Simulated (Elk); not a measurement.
# Which kernel shows the exciton? All-electron spectra of CsBr (Fm-3m), part 2 of 2

Can a cheap TDDFT kernel stand in for the Bethe-Salpeter equation in CsBr (Fm-3m)?

Elk 11.2.3 (patched build); LDA with a scissors shift, linear response and BSE, all-electron APW+lo. Known limits of the many-body steps: not at the basis limit; coarse k mesh; bindings not settled in the k mesh.

So far. Step 10 (BSE): ε(0) = 1.78, tallest peak 4.92 at 5.15 eV; lowest state 5.152 eV. Step 11 (BSE, triplet (no exchange term)): The lowest triplet lies at 5.055 eV; without spin-orbit coupling triplets are dark, so no spectrum is read.

### 12. BSE, no direct term

Level of this step: Bethe-Salpeter equation on LDA with a scissors shift, all-electron APW+lo (Elk).

Contents of elk.in:

```
tasks
  185
  186
  187

xctype
  3

rgkmax
  8.5

gmaxvr
  18.0

lmaxapw
  10

lmaxo
  8

nxlo
  2

lorbcnd
  .true.

autolinengy
  .true.

tshift
  .false.

ngridk
  2 2 2

vkloff
  0.05 0.15 0.25

nempty
  10

swidth
  0.00551

scissor
  0.10179

gmaxrf
  2.5

wplot
  314 100 0
  0.0 0.5773

optcomp
  1 1
  2 2
  3 3

nvbse
  3

ncbse
  3

hdbse
  .false.

sppath
  './'

avec
  -0.0000000000 6.9183535947 6.9183535947
  6.9183535947 -0.0000000000 6.9183535947
  6.9183535947 6.9183535947 -0.0000000000

atoms
  2
  'Cs.in'
  1
  0.0000000000 0.0000000000 0.0000000000
  'Br.in'
  1
  0.5000000000 0.5000000000 0.5000000000
```

Run with:

```sh
$ OMP_NUM_THREADS=4 elk > log
```

Numbers of over 12 decimals in the logs are rounded to 6 here.

Log:

```text
┌─────────────────────────────────┐
│ Elk code version 11.2.3 started │
└─────────────────────────────────┘

┌────────────────────┐
│ Current task : 185 │
└────────────────────┘

Info(writehmlbse): setting up BSE Hamiltonian matrix
Info(hmlxbse): 1 of 8 k-points
Info(hmlxbse): 2 of 8 k-points
[... further progress lines ...]

Info(writehmlbse): BSE Hamiltonian matrix written to HMLBSE.OUT

┌────────────────────┐
│ Current task : 186 │
└────────────────────┘
Info(writeevbse): diagonalising the BSE Hamiltonian matrix

Info(writeevbse):
 BSE eigenvectors and eigenvalues written to EVBSE.OUT
 BSE eigenvalues written to EIGVAL_BSE.OUT

┌────────────────────┐
│ Current task : 187 │
└────────────────────┘

Info(dielectric_bse):
 dielectric tensor written to EPSILON_BSE_ij.OUT
 for components
  i = 1, j = 1
  i = 2, j = 2
  i = 3, j = 3

┌──────────────────┐
│ Elk code stopped │
└──────────────────┘
```

It took 2 s on 4 threads of Arm Neoverse V1, shared host; peak memory 0.23 GiB.

ε(0) = 1.55, tallest peak 6.48 at 9.66 eV; lowest state 7.011 eV.

### 13. BSE, fewer transitions

elk.in: that of step 12 with these lines changed.

```diff
@@ -60,9 +60,6 @@
 nvbse
-  3
+  2
 
 ncbse
-  3
-
-hdbse
-  .false.
+  2
```

Run with:

```sh
$ OMP_NUM_THREADS=4 elk > log
```

Log:

```text
┌─────────────────────────────────┐
│ Elk code version 11.2.3 started │
└─────────────────────────────────┘

┌────────────────────┐
│ Current task : 185 │
└────────────────────┘

Info(writehmlbse): setting up BSE Hamiltonian matrix
Info(hmlxbse): 1 of 8 k-points
Info(hmlxbse): 2 of 8 k-points
[... further progress lines ...]

Info(writehmlbse): BSE Hamiltonian matrix written to HMLBSE.OUT

┌────────────────────┐
│ Current task : 186 │
└────────────────────┘
Info(writeevbse): diagonalising the BSE Hamiltonian matrix

Info(writeevbse):
 BSE eigenvectors and eigenvalues written to EVBSE.OUT
 BSE eigenvalues written to EIGVAL_BSE.OUT

┌────────────────────┐
│ Current task : 187 │
└────────────────────┘

Info(dielectric_bse):
 dielectric tensor written to EPSILON_BSE_ij.OUT
 for components
  i = 1, j = 1
  i = 2, j = 2
  i = 3, j = 3

┌──────────────────┐
│ Elk code stopped │
└──────────────────┘
```

Wall time 2.6 s (4 threads); peak memory 0.24 GiB; 8.7 s of CPU time.

ε(0) = 1.56, tallest peak 4.14 at 5.20 eV; lowest state 5.174 eV.

### 14. BSE, beyond Tamm-Dancoff

elk.in: that of step 13 with these lines changed.

```diff
@@ -60,6 +60,9 @@
 nvbse
-  2
+  3
 
 ncbse
-  2
+  3
+
+bsefull
+  .true.
```

Run with:

```sh
$ OMP_NUM_THREADS=4 elk > log
```

Log:

```text
┌─────────────────────────────────┐
│ Elk code version 11.2.3 started │
└─────────────────────────────────┘

┌────────────────────┐
│ Current task : 185 │
└────────────────────┘

Info(writehmlbse): setting up BSE Hamiltonian matrix
Info(hmlxbse): 1 of 8 k-points
Info(hmlxbse): 2 of 8 k-points
[... further progress lines ...]

Info(writehmlbse): BSE Hamiltonian matrix written to HMLBSE.OUT

┌────────────────────┐
│ Current task : 186 │
└────────────────────┘
Info(writeevbse): diagonalising the BSE Hamiltonian matrix

Info(writeevbse):
 BSE eigenvectors and eigenvalues written to EVBSE.OUT
 BSE eigenvalues written to EIGVAL_BSE.OUT

┌────────────────────┐
│ Current task : 187 │
└────────────────────┘

Info(dielectric_bse):
 dielectric tensor written to EPSILON_BSE_ij.OUT
 for components
  i = 1, j = 1
  i = 2, j = 2
  i = 3, j = 3

┌──────────────────┐
│ Elk code stopped │
└──────────────────┘
```

Run time: 4 s. Hardware: 4 threads; peak memory 0.23 GiB; 14 s of CPU time.

ε(0) = 1.78, tallest peak 4.93 at 5.15 eV; lowest state 5.151 eV.

### 15. BSE, a keyword of another program

elk.in: that of step 14 with these lines changed.

```diff
@@ -65,4 +65,4 @@
 
-bsefull
-  .true.
+nbandso
+  4
```

Run with:

```sh
$ OMP_NUM_THREADS=4 elk > log
```

Log:

```text
┌─────────────────────────────────┐
│ Elk code version 11.2.3 started │
└─────────────────────────────────┘

Error(readinput): invalid block name : nbandso
```

Wall time 0.01 s (4 threads); peak memory 0.05 GiB.

The run stopped with an error after 0.01 s.

The program's words: Error(readinput): invalid block name : nbandso

The fault put into this input: a keyword that this program doesn't know.

### 16. The spectra together

All on the shifted 2×2×2 mesh, broadened by 0.15 eV. Times are wall times on 4 threads of Arm Neoverse V1, shared host, good to a factor of about two. BSE times leave out the screening step.

```tsv
level	ε(0)	tallest peak (eV)	height	lowest state (eV)	binding (eV)	time
independent particles	2.51	9.41	5.98	-	-	1.5 s
RPA with local fields	2.20	9.51	4.69	-	-	2.3 s
bootstrap kernel	2.60	9.21	6.48	-	-	2.7 s
adiabatic LDA kernel	2.30	9.46	4.42	-	-	6.9 s
BSE	1.78	5.15	4.92	5.152	1.820	3.2 s
BSE, triplet (no exchange term)	-	-	-	5.055	1.917	2.9 s
BSE, no direct term	1.55	9.66	6.48	7.011	-0.040	2 s
BSE, fewer transitions	1.56	5.20	4.14	5.174	1.798	2.6 s
BSE, beyond Tamm-Dancoff	1.78	5.15	4.93	5.151	1.820	4 s
```

### 17. Outcome

| Item | Value |
| --- | --- |
| LDA gap | 3.94 eV |
| TB09 gap | 6.71 eV (loop not fully converged; the shift rests on it) |
| lowest exciton, BSE | 5.15 eV (not settled in the k mesh) |
| kernel nearest to BSE | bootstrap kernel |

Judged by the weight under ε₂ up to 1 eV above the direct gap, bootstrap kernel comes nearest to BSE (70 % of it); the others hold 38 % (independent particles), 32 % (adiabatic LDA kernel) and 30 % (RPA with local fields). BSE puts the lowest exciton at 5.15 eV, 1.82 eV under the least direct gap on this mesh; one mesh cell's Coulomb term is 2.01 eV, so the binding is not shown settled. Local fields lower ε(0) from 2.51 to 2.20. BSE gives 1.78 from its narrow window of bands, against 1.55 without the direct term. No kernel puts its tallest peak under the direct gap; smaller peaks under it are not judged by this test. The variant «triplet (no exchange term)» moves the lowest state by −0.097 eV. The variant «no direct term» moves the lowest state by +1.860 eV. The variant «fewer transitions» moves the lowest state by +0.022 eV. The variant «beyond Tamm-Dancoff» moves the lowest state by under 1 meV. The mesh is coarse, so peak shapes are jagged and only trends between levels carry over. The shifted mesh breaks the symmetry, so axes that should agree can differ.

[Paths, hosts, dates, memory and timing lines, banners, echoed tables and standing remarks are left out of the program output.]

[Logs are printed without paths, hosts, clocks, repeated set-up lines and the standing remarks that a program may print on its own settings, such as how far it seeks lower states.]

[Runs of the session that timed out or met a known fault of the program may be left out.]

[Hosts, paths, dates, database ids (printed as entryN), source tags and the programs' standing remarks are cut or masked in the printed files.]
